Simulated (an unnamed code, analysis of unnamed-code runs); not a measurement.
# AlN (F-43m): V_Al, q = −1

Wanted: the geometry of V_Al at charge −1 in AlN (F-43m), and the states that it brings. We take a cell of 54 host atoms with 1 Al taken out.

Calculated with the unnamed code; plane-wave PAW DFT, PBE; relaxation and single points of a defect supercell at fixed charge in a uniform background.

## 1. The structure

The cell holds 53 atoms: 26 Al and 27 N. Its edges and angles: a = 9.339 Å, b = 9.339 Å, c = 9.339 Å, α = 60.0°, β = 60.0°, γ = 60.0°. It derives from AlN (space group F-43m). Nearest the centre at fractional (0.333, 0.667, 0.667): N30 at 1.91 Å, N18 at 1.91 Å, N35 at 1.91 Å, N34 at 1.91 Å, Al29 at 3.11 Å, Al25 at 3.11 Å, Al17 at 3.11 Å, Al21 at 3.11 Å. The cell carries charge −1.

As a file:

```xyz
53
Lattice="0.0000 6.6037 6.6037 6.6037 0.0000 6.6037 6.6037 6.6037 0.0000" Properties=species:S:1:pos:R:3 pbc="T T T"
Al    0.0000    0.0000    0.0000
N     1.1006    1.1006    1.1006
Al    2.2012    2.2012    0.0000
N     3.3019    3.3019    1.1006
Al    4.4025    4.4025    0.0000
N     5.5031    5.5031    1.1006
Al    2.2012    0.0000    2.2012
N     3.3019    1.1006    3.3019
Al    4.4025    2.2012    2.2012
N     5.5031    3.3019    3.3019
Al    6.6037    4.4025    2.2012
N     7.7044    5.5031    3.3019
Al    4.4025    0.0000    4.4025
N     5.5031    1.1006    5.5031
Al    6.6037    2.2012    4.4025
N     7.7044    3.3019    5.5031
Al    8.8050    4.4025    4.4025
N     9.9056    5.5031    5.5031
Al    0.0000    2.2012    2.2012
N     1.1006    3.3019    3.3019
Al    2.2012    4.4025    2.2012
N     3.3019    5.5031    3.3019
Al    4.4025    6.6037    2.2012
N     5.5031    7.7044    3.3019
Al    2.2012    2.2012    4.4025
N     3.3019    3.3019    5.5031
Al    4.4025    4.4025    4.4025
N     5.5031    5.5031    5.5031
Al    6.6037    6.6037    4.4025
N     7.7044    7.7044    5.5031
Al    4.4025    2.2012    6.6037
N     5.5031    3.3019    7.7044
Al    6.6037    4.4025    6.6037
N     7.7044    5.5031    7.7044
N     9.9056    7.7044    7.7044
Al    0.0000    4.4025    4.4025
N     1.1006    5.5031    5.5031
Al    2.2012    6.6037    4.4025
N     3.3019    7.7044    5.5031
Al    4.4025    8.8050    4.4025
N     5.5031    9.9056    5.5031
Al    2.2012    4.4025    6.6037
N     3.3019    5.5031    7.7044
Al    4.4025    6.6037    6.6037
N     5.5031    7.7044    7.7044
Al    6.6037    8.8050    6.6037
N     7.7044    9.9056    7.7044
Al    4.4025    4.4025    8.8050
N     5.5031    5.5031    9.9056
Al    6.6037    6.6037    8.8050
N     7.7044    7.7044    9.9056
Al    8.8050    8.8050    8.8050
N     9.9056    9.9056    9.9056
```

Known beforehand: the electronic dielectric constant, 4.64, and the static one, 8.51, computed on the host (DFPT, PBEsol, on the r2SCAN cell), and a cell off the functional's own equilibrium shifts the ionic part.

The cell's shortest repeat is 9.3 Å.

The run is spin-polarised, with the moment locked to 2 μB.

## 2. Geometry, PBE

Random displacements of about 0.05 Å break the site symmetry at the start, so that the relaxation can reach a distorted minimum if there is one. Forces are taken at the zone centre alone. The cell holds 1 electron more than the neutral one, with a uniform background that keeps it neutral on the whole. The moment is locked at 2 μB to get this spin state; other moments, where tried, are runs of their own.

File qm1_M2.relax_smeared/input.yaml:

```yaml
crystal:
  lattice:
    - [0.0, 6.60374937, 6.60374937]
    - [6.60374937, 0.0, 6.60374937]
    - [6.60374937, 6.60374937, 0.0]
  atoms:
    - { symbol: Al, position: [0.0, 0.0, 0.0] }
    - { symbol: "N", position: [0.08333333, 0.08333333, 0.08333333] }
    - { symbol: Al, position: [0.0, 0.0, 0.33333333] }
    - { symbol: "N", position: [0.08333333, 0.08333333, 0.41666667] }
    - { symbol: Al, position: [0.0, 0.0, 0.66666667] }
    - { symbol: "N", position: [0.08333333, 0.08333333, 0.75] }
    - { symbol: Al, position: [0.0, 0.33333333, 0.0] }
    - { symbol: "N", position: [0.08333333, 0.41666667, 0.08333333] }
    - { symbol: Al, position: [0.0, 0.33333333, 0.33333333] }
    - { symbol: "N", position: [0.08333333, 0.41666667, 0.41666667] }
    - { symbol: Al, position: [0.0, 0.33333333, 0.66666667] }
    - { symbol: "N", position: [0.08333333, 0.41666667, 0.75] }
    - { symbol: Al, position: [0.0, 0.66666667, 0.0] }
    - { symbol: "N", position: [0.08333333, 0.75, 0.08333333] }
    - { symbol: Al, position: [0.0, 0.66666667, 0.33333333] }
    - { symbol: "N", position: [0.08333333, 0.75, 0.41666667] }
    - { symbol: Al, position: [0.0, 0.66666667, 0.66666667] }
    - { symbol: "N", position: [0.08333333, 0.75, 0.75] }
    - { symbol: Al, position: [0.33333333, 0.0, 0.0] }
    - { symbol: "N", position: [0.41666667, 0.08333333, 0.08333333] }
    - { symbol: Al, position: [0.33333333, 0.0, 0.33333333] }
    - { symbol: "N", position: [0.41666667, 0.08333333, 0.41666667] }
    - { symbol: Al, position: [0.33333333, 0.0, 0.66666667] }
    - { symbol: "N", position: [0.41666667, 0.08333333, 0.75] }
    - { symbol: Al, position: [0.33333333, 0.33333333, 0.0] }
    - { symbol: "N", position: [0.41666667, 0.41666667, 0.08333333] }
    - { symbol: Al, position: [0.33333333, 0.33333333, 0.33333333] }
    - { symbol: "N", position: [0.41666667, 0.41666667, 0.41666667] }
    - { symbol: Al, position: [0.33333333, 0.33333333, 0.66666667] }
    - { symbol: "N", position: [0.41666667, 0.41666667, 0.75] }
    - { symbol: Al, position: [0.33333333, 0.66666667, 0.0] }
    - { symbol: "N", position: [0.41666667, 0.75, 0.08333333] }
    - { symbol: Al, position: [0.33333333, 0.66666667, 0.33333333] }
    - { symbol: "N", position: [0.41666667, 0.75, 0.41666667] }
    - { symbol: "N", position: [0.41666667, 0.75, 0.75] }
    - { symbol: Al, position: [0.66666667, 0.0, 0.0] }
    - { symbol: "N", position: [0.75, 0.08333333, 0.08333333] }
    - { symbol: Al, position: [0.66666667, 0.0, 0.33333333] }
    - { symbol: "N", position: [0.75, 0.08333333, 0.41666667] }
    - { symbol: Al, position: [0.66666667, 0.0, 0.66666667] }
    - { symbol: "N", position: [0.75, 0.08333333, 0.75] }
    - { symbol: Al, position: [0.66666667, 0.33333333, 0.0] }
    - { symbol: "N", position: [0.75, 0.41666667, 0.08333333] }
    - { symbol: Al, position: [0.66666667, 0.33333333, 0.33333333] }
    - { symbol: "N", position: [0.75, 0.41666667, 0.41666667] }
    - { symbol: Al, position: [0.66666667, 0.33333333, 0.66666667] }
    - { symbol: "N", position: [0.75, 0.41666667, 0.75] }
    - { symbol: Al, position: [0.66666667, 0.66666667, 0.0] }
    - { symbol: "N", position: [0.75, 0.75, 0.08333333] }
    - { symbol: Al, position: [0.66666667, 0.66666667, 0.33333333] }
    - { symbol: "N", position: [0.75, 0.75, 0.41666667] }
    - { symbol: Al, position: [0.66666667, 0.66666667, 0.66666667] }
    - { symbol: "N", position: [0.75, 0.75, 0.75] }
  host:
    repeats: [3, 3, 3]
    atoms:
      - { symbol: Al, position: [0.0, 0.0, 0.0] }
      - { symbol: "N", position: [0.25, 0.25, 0.25] }
total_charge: -1
basis:
  ecutwfc: 420
  xc_grid: 2
hamiltonian:
  xc: pbe
  pseudopotentials: { kind: paw, paw: { folder: soft_1 } }
kpoints:
  mp_grid: { grid: [1, 1, 1] }
magnetization:
  spin_polarized: true
  initial_magnetization: 2
  spin_locking: { lock_magnetization: hard }
scf:
  occupations: { method: fermi_dirac, width: 0.01 }
  max_iter: 80
output:
  forces: true
  charged_corrections:
    epsilon: 4.64
    static_epsilon: 8.51
    defect_position: [0.333333, 0.666667, 0.666667]
relax:
  f_tol: 0.01
  max_steps: 80
  random_displacement: { amplitude: 0.05, seed: 6627 }
checkpoint:
  write: "../qm1_M2.relax_smeared.run"
  compress: false
  write_wavefunctions: true
  write_every: 100000
```

Launch:

```console
dft run input.yaml --threads 4 --pin off --max-ram 7536MiB --backend cpu --events-out ev --progress --plain --runs-dir out
```

Numbers of over 12 decimals in the logs are rounded to 6 here.

Log:

```text
[... repeated set-up lines and file paths are left out, and long positions are rounded to six places ...]
Engine: dft, aarch64-unknown-linux-gnu
Pseudopotentials: kind: paw
Pseudopotential: Al, paw, valence charge 3, recommended cutoff 420 eV (normal), soft_1/Al.paw
Pseudopotential: N, paw, valence charge 5, recommended cutoff 420 eV (normal), soft_1/N.paw
Functional definition: PBE
  parameter kappa = 0.804
  parameter beta = 0.066725
  exchange = pbe_x(kappa = kappa, mu = beta*pi^2/3)
  correlation = pbe_c(beta = beta)
Crystal: 53 atoms, lattice volume = 575.972 Å³
Basis set: ecut = 420 eV, 11191 PW (Γ), exchange–correlation on 128×128×128 points (8 copies of the dense FFT grid, shifted against one another)
Bands: 161, of which v1, the nominal top of the filled ones, is band 107 counted from 1 (106 counted from 0)
Symmetry: 1 space group operations
k-points: 1
Non-local potential: Al, projectors of the file, l = 0: 2, l = 1: 2, l = 2: 1
Non-local potential: N, projectors of the file, l = 0: 2, l = 1: 2, l = 2: 1
PAW form: soft (Blöchl's): semilocal exchange-correlation on the pseudo side does not see the compensation charge
PAW one-centre angular grid: Al, 110 points (default); XC on 64 Gauss nodes
PAW one-centre angular grid: N, 110 points (default); XC on 64 Gauss nodes
Initial density: superposition of atomic densities (chi_scale 0.1, normalization cell, long waves kept (reshape's long-wave potential 0.14 eV rms))
Starting moments: Σ|m| = 2 μB on 53 of 53 sites
Initial wavefunctions: pseudopotential atomic-orbital guess
Functional: x = pbe(κ = 0.804, μ = 0.219515), c = pbe(β = 0.066725)
SCF iter   1: F=—  HF=-24427.910393 eV  |F-HF|=—  |Δ(HF+E_count)|=         —  Δρ=6.74e-2 (↑6.61e-2 ↓6.74e-2)  dr2=1.22e2  dr2_m=8.94e-1  M=2.000 μB ∫|m|=2.034 μB  β_m=0.30  ethr=3.10e-3  ⟨swp⟩=6.0  Hψ=1422  notcnv=0  defer=49
preconditioner: auto → Resta (q_TF=auto, 2.313 Å⁻¹)  ε∞=3.7  [insulator: Δε(μ)=0.075 eV  Ē_g=13.707 eV  σ=0.010 eV  W_gap=0.95  n_scr=112 (ndim 8)  ℏωp=22.6 eV  f_vac=0.000  D(μ)=4.57/eV (n_scr^D=14)  ε∞_Penn≈3.7]
spin=Collinear: Resta preconditioning applied to the charge; magnetization (m = ρ↑ − ρ↓) channel mixes plain (no charge-response kernel on spin).
SCF iter   2: F=—  HF=-24400.757746 eV  |F-HF|=—  |Δ(HF+E_count)|=    2.72e1  Δρ=3.65e-2 (↑3.29e-2 ↓3.65e-2)  dr2=3.18e1  dr2_m=5.73e-1  M=2.000 μB ∫|m|=2.043 μB  β_m=0.42  ethr=3.10e-3  ⟨swp⟩=3.0  Hψ=616  notcnv=0  defer=92
SCF iter   3: F=—  HF=-24394.651517 eV  |F-HF|=—  |Δ(HF+E_count)|=    6.11e0  Δρ=2.87e-2 (↑1.71e-2 ↓2.87e-2)  dr2=1.18e1  dr2_m=4.60e-1  M=2.000 μB ∫|m|=2.131 μB  β_m=0.39  ethr=3.10e-3  ⟨swp⟩=3.0  Hψ=476  notcnv=0  defer=92
SCF iter   4: F=—  HF=-24392.962505 eV  |F-HF|=—  |Δ(HF+E_count)|=    1.69e0  Δρ=1.71e-2 (↑1.10e-2 ↓1.71e-2)  dr2=2.94e0  dr2_m=2.49e-1  M=2.000 μB ∫|m|=2.130 μB  β_m=0.70  ethr=3.10e-3  ⟨swp⟩=2.0  Hψ=552  notcnv=0  defer=92
SCF iter   5: F=—  HF=-24393.411465 eV  |F-HF|=—  |Δ(HF+E_count)|=   4.49e-1  Δρ=2.34e-2 (↑4.31e-3 ↓2.34e-2)  dr2=6.49e0  dr2_m=5.64e-1  M=2.000 μB ∫|m|=2.269 μB  β_m=0.54  ethr=1.37e-3  ⟨swp⟩=2.0  Hψ=552  notcnv=0  defer=92
SCF iter   6: F=—  HF=-24393.155800 eV  |F-HF|=—  |Δ(HF+E_count)|=   2.56e-1  Δρ=1.85e-2 (↑2.62e-3 ↓1.85e-2)  dr2=3.52e0  dr2_m=3.80e-1  M=2.000 μB ∫|m|=2.245 μB  β_m=0.43  ethr=1.37e-3  ⟨swp⟩=2.5  Hψ=482  notcnv=0  defer=92
SCF iter   7: F=—  HF=-24392.880693 eV  |F-HF|=—  |Δ(HF+E_count)|=   2.75e-1  Δρ=1.29e-2 (↑9.73e-4 ↓1.29e-2)  dr2=1.55e0  dr2_m=2.10e-1  M=2.000 μB ∫|m|=2.220 μB  β_m=0.68  ethr=1.37e-3  ⟨swp⟩=2.0  Hψ=305  notcnv=0  defer=92
SCF iter   8: F=—  HF=-24392.858905 eV  |F-HF|=—  |Δ(HF+E_count)|=   2.18e-2  Δρ=9.00e-3 (↑5.08e-4 ↓9.00e-3)  dr2=7.72e-1  dr2_m=1.06e-1  M=2.000 μB ∫|m|=2.212 μB  β_m=0.59  ethr=7.22e-4  ⟨swp⟩=2.0  Hψ=311  notcnv=0  defer=92
SCF iter   9: F=—  HF=-24392.858130 eV  |F-HF|=—  |Δ(HF+E_count)|=   7.75e-4  Δρ=7.57e-3 (↑4.27e-4 ↓7.57e-3)  dr2=5.59e-1  dr2_m=7.21e-2  M=2.000 μB ∫|m|=2.210 μB  β_m=0.37  ethr=3.61e-4  ⟨swp⟩=1.5  Hψ=231  notcnv=0  defer=92
SCF iter  10: F=—  HF=-24392.848199 eV  |F-HF|=—  |Δ(HF+E_count)|=   9.93e-3  Δρ=6.33e-3 (↑2.78e-4 ↓6.33e-3)  dr2=3.75e-1  dr2_m=5.21e-2  M=2.000 μB ∫|m|=2.203 μB  β_m=0.68  ethr=2.61e-4  ⟨swp⟩=1.0  Hψ=230  notcnv=0  defer=92
SCF iter  11: F=—  HF=-24392.850751 eV  |F-HF|=—  |Δ(HF+E_count)|=   2.55e-3  Δρ=8.03e-3 (↑2.58e-4 ↓8.03e-3)  dr2=5.98e-1  dr2_m=8.41e-2  M=2.000 μB ∫|m|=2.207 μB  β_m=0.56  ethr=1.75e-4  ⟨swp⟩=1.5  Hψ=231  notcnv=0  defer=92
SCF iter  12: F=—  HF=-24392.842289 eV  |F-HF|=—  |Δ(HF+E_count)|=   8.46e-3  Δρ=2.43e-3 (↑7.10e-5 ↓2.43e-3)  dr2=5.58e-2  dr2_m=7.66e-3  M=2.000 μB ∫|m|=2.193 μB  β_m=0.49  ethr=1.75e-4  ⟨swp⟩=1.0  Hψ=301  notcnv=0  defer=92
SCF iter  13: F=—  HF=-24392.841659 eV  |F-HF|=—  |Δ(HF+E_count)|=   6.30e-4  Δρ=5.82e-4 (↑4.54e-5 ↓5.82e-4)  dr2=3.24e-3  dr2_m=4.29e-4  M=2.000 μB ∫|m|=2.192 μB  β_m=0.58  ethr=2.61e-5  ⟨swp⟩=1.0  Hψ=230  notcnv=0  defer=92
SCF iter  14: F=—  HF=-24392.841617 eV  |F-HF|=—  |Δ(HF+E_count)|=   4.16e-5  Δρ=1.76e-4 (↑2.10e-5 ↓1.76e-4)  dr2=2.64e-4  dr2_m=4.39e-5  M=2.000 μB ∫|m|=2.193 μB  β_m=0.61  ethr=1.52e-6  ⟨swp⟩=1.0  Hψ=230  notcnv=0  defer=92
[...]
relax step   2: F+E_penalty+E_count = -24394.74035037 eV  Δ(F+E_penalty+E_count) = -1.898e0 eV  max|allowed force component| = 1.406e0 eV/Å  Δτ_max = 0.1800 Å  (15 SCF iters, dr2 threshold 1.00e-4 eV, accepted)
relax step   3: F+E_penalty+E_count = -24395.36706273 eV  Δ(F+E_penalty+E_count) = -6.267e-1 eV  max|allowed force component| = 2.461e-1 eV/Å  Δτ_max = 0.1112 Å  (16 SCF iters, dr2 threshold 1.00e-4 eV, accepted)
relax step   4: F+E_penalty+E_count = -24395.38241844 eV  Δ(F+E_penalty+E_count) = -1.536e-2 eV  max|allowed force component| = 1.535e-1 eV/Å  Δτ_max = 0.0357 Å  (17 SCF iters, dr2 threshold 3.79e-6 eV, accepted)
relax step   5: F+E_penalty+E_count = -24395.38839110 eV  Δ(F+E_penalty+E_count) = -5.973e-3 eV  max|allowed force component| = 4.978e-2 eV/Å  Δτ_max = 0.0089 Å  (15 SCF iters, dr2 threshold 1.47e-6 eV, accepted)
relax step   6: F+E_penalty+E_count = -24395.38916351 eV  Δ(F+E_penalty+E_count) = -7.724e-4 eV  max|allowed force component| = 2.548e-2 eV/Å  Δτ_max = 0.0034 Å  (17 SCF iters, dr2 threshold 2.61e-7 eV, accepted)
[...]
relax step   7: F+E_penalty+E_count = -24395.38962969 eV  Δ(F+E_penalty+E_count) = -4.662e-4 eV  max|allowed force component| = 7.326e-3 eV/Å  Δτ_max = 0.0050 Å  (15 SCF iters, accepted)
NSCF: frozen V_eff on 1 k-points
the band table was solved once a step of the walk had ended and its energy, with any forces and stress, was formed, with the checks that follow a solve (1756 applications of the Hamiltonian). They found nothing against the state; [...]
SCF converged after 15 iterations
Stability checked in part: among states of this total moment the steps that led to this state did not find it unstable. No probe was made; neither looks for a lower state of another moment (fixed_total_moment; see scf.lower_state_search)
Magnetization: 2.0000 μB (108.0000 up, 106.0000 down)
Absolute magnetization: 2.1688 μB (∫|ρ↑−ρ↓|, with the PAW one-centre terms)
Spin contamination: 0.0092 ħ² per cell (⟨S²⟩ above its minimum at these occupations)
Per-site moments (μB) at R_I (Å): [(2.9019930940882892e-5, 0.786088), (-0.000311829, 0.787945), (2.884608476511009e-5, 0.786059), [... 50 left out ...]
Free energy (F): -24395.389630 eV
Harris-Foulkes:  -24395.389630 eV  (|F-HF|=3.39e-8)
Internal energy: -24395.370536 eV  (E = F + TS)
E sigma→0 (E₀):  -24395.380083 eV
Entropy (-TS):   -0.019094 eV (-0.360 meV/atom)
Fermi energy:    7.925361 (↑ 8.789045, ↓ 7.925361) eV
--- Per-component energies (eV) ---
  E_band       = 320.616132
  E_kinetic    = 4209.795099
  E_local      = -5932.125867  (includes V_loc(G=0)·N_el)
  E_nonlocal   = 1191.256071
  E_hartree    = 2177.970819
  E_xc         = -2635.459561
  E_vxc        = -2857.381176  (∫ρ·V_xc dr)
  E_paw        = -15672.962311  (= ΣΔE_a)
  E_vpaw       = -646.892747  (= ΣTr[D̂ρ^β])
  E_aug_tail   = 0.023201  (compensation charges beyond the density's cutoff)
  E_ewald      = -7733.867986
  E_smearing   = -0.019094  (= −TS)
  E_closure    = 0.000000  (closes the sum)
  E_deformation_potential = -16.381191  (in the stress; not in F)
  Σ components = -24395.389630   (vs F -24395.389630, Δ=0.00e0)
--- Forces (eV/Å), atoms counted from 1 ---
  atom   1  Al    -0.00049400    -0.00066150     0.00039237
  atom   2  N      0.00082372     0.00063164    -0.00091201
  [... 10 atoms left out ...]
  atom  13  Al    -0.00017077     0.00375721    -0.00202796
  [... 4 atoms left out ...]
  atom  18  N      0.00040845     0.00026520     0.00312098
  [... 4 atoms left out ...]
  atom  23  Al     0.00086675    -0.00031359     0.00376514
  [... 1 atom left out ...]
  atom  25  Al     0.00380305     0.00381558    -0.00267117
  [... 4 atoms left out ...]
  atom  30  N      0.00189489    -0.00105974     0.00215191
  atom  31  Al     0.00244324     0.00386740     0.00207438
  [... 2 atoms left out ...]
  atom  34  N      0.00027021    -0.00004752    -0.00236266
  atom  35  N     -0.00344228    -0.00420719    -0.00392696
  [... 10 atoms left out ...]
  atom  46  Al    -0.00394728     0.00414724     0.00288656
  [... 5 atoms left out ...]
  atom  52  Al    -0.00002453     0.00281683     0.00206744
  [... 1 atom left out ...]
  max |Σ_I F_I| component: 5.49e-5 eV/Å
--- Charged-cell corrections in eV (Makov–Payne, q = -1.000 e, ε = 8.510) ---
  F (periodic)     = -24395.389630  (uncorrected; the corrections below are reported, never added to it)
  E_corr1          = +0.293696  (monopole, q²α_M/2εL)
  F Makov-Payne    = -24395.095934  (F + E_corr1; no measured alignment; for a localised charge, not one spread in a band: unchecked)
  no potential alignment in this run, which stands beside a crystal: run the host's input off dft write-host-input, and read the two finished runs by dft place-levels (neither reads a slab, a wire or a sheet, whose cell leaves a vacuum)
--- Band table (eV) ---
  k-point 0 ↑: bands = ["-8.4120", "-7.1452", "-7.1105", "-7.1103", [... 153 left out ...] "16.8825", "16.8829", "16.8830", "17.8666"]
  k-point 0 ↓: bands = ["-8.3758", "-7.1193", "-7.0897", "-7.0897", [... 153 left out ...] "16.9064", "16.9068", "16.9069", "17.8654"]
--- Relaxed structure (7 steps of the walk, 7 accepted, 0 SCFs on fresh bases) ---
  F+E_penalty+E_count = -24395.38962969 eV   max|allowed force component| = 7.326e-3 eV/Å
  atoms:
    - { symbol: Al, position: [0.000852, -0.000238, -0.001372] }
    - { symbol: N, position: [0.083533, 0.083680, 0.082530] }
    [... 10 atoms left out ...]
    - { symbol: Al, position: [0.001394, 0.666716, -0.001410] }
    [... 4 atoms left out ...]
    - { symbol: N, position: [0.053806, 0.760241, 0.759128] }
    [... 4 atoms left out ...]
    - { symbol: Al, position: [0.333362, -0.000217, 0.665565] }
    [... 1 atom left out ...]
    - { symbol: Al, position: [0.333378, 0.334740, -0.001434] }
    [... 4 atoms left out ...]
    - { symbol: N, position: [0.426910, 0.387141, 0.759132] }
    - { symbol: Al, position: [0.333350, 0.666691, -0.001359] }
    [... 2 atoms left out ...]
    - { symbol: N, position: [0.426931, 0.760252, 0.386028] }
    - { symbol: N, position: [0.426998, 0.760319, 0.759182] }
    [... 10 atoms left out ...]
    - { symbol: Al, position: [0.666342, 0.334760, 0.665586] }
    [... 5 atoms left out ...]
    - { symbol: Al, position: [0.666456, 0.666693, 0.665546] }
    [... 1 atom left out ...]
```

Run time: 43 s. Hardware: 4 threads of Arm Neoverse V2, shared host; peak memory 0.86 GiB; 2.7 min of CPU time.

Step by step:

```
step  energy less that of the first step (eV)  largest force component (eV/Å)
   1                                   0.0000                          2.4067
   2                                  -1.8982                          1.4063
   3                                  -2.5249                          0.2461
   4                                  -2.5403                          0.1535
   5                                  -2.5463                          0.0498
   6                                  -2.5470                          0.0255
   7                                  -2.5475                          0.0073
```

The atoms that moved most (Å, from the sites as typed, ahead of the random displacement, the mean shift of all atoms taken out):

```
atom      dx      dy      dz  length
 N35   0.132   0.132   0.132   0.229
 N18   0.131  -0.131  -0.131   0.228
 N30  -0.131   0.131  -0.131   0.227
 N34  -0.131  -0.131   0.131   0.227
Al33   0.006   0.006  -0.003   0.009
Al46   0.006  -0.006   0.003   0.009
Al17  -0.003   0.006   0.006   0.009
Al29   0.006  -0.003   0.006   0.009
```

The largest force component ends at 0.0073 eV/Å, within the tolerance of 0.01 eV/Å. The energy fell by 2.55 eV, counted from the randomly displaced start.

Neighbours of the ideal centre at the end:

```
atom  distance (Å)
 N30         2.131
 N18         2.132
 N35         2.134
 N34         2.140
Al25         3.100
Al13         3.100
Al31         3.101
Al29         3.104
Al17         3.105
Al46         3.105
 Al5         3.105
Al52         3.106
Al23         3.106
Al33         3.110
Al21         3.110
Al50         3.110
```

(Part 1 of 2 ends here.)

[Logs are printed without paths, hosts, clocks, repeated set-up lines and the standing remarks that a program may print on its own settings, such as how far it seeks lower states.]

[Hosts, paths, dates, database ids (printed as entryN), source tags and the programs' standing remarks are cut or masked in the printed files.]

[A defect's name tells the site on which it was built; relaxed atoms can leave that site.]

[For some hosts the program warned that the k-mesh of the response run may be too coarse for force constants and the static dielectric constant; such warnings are not shown here.]
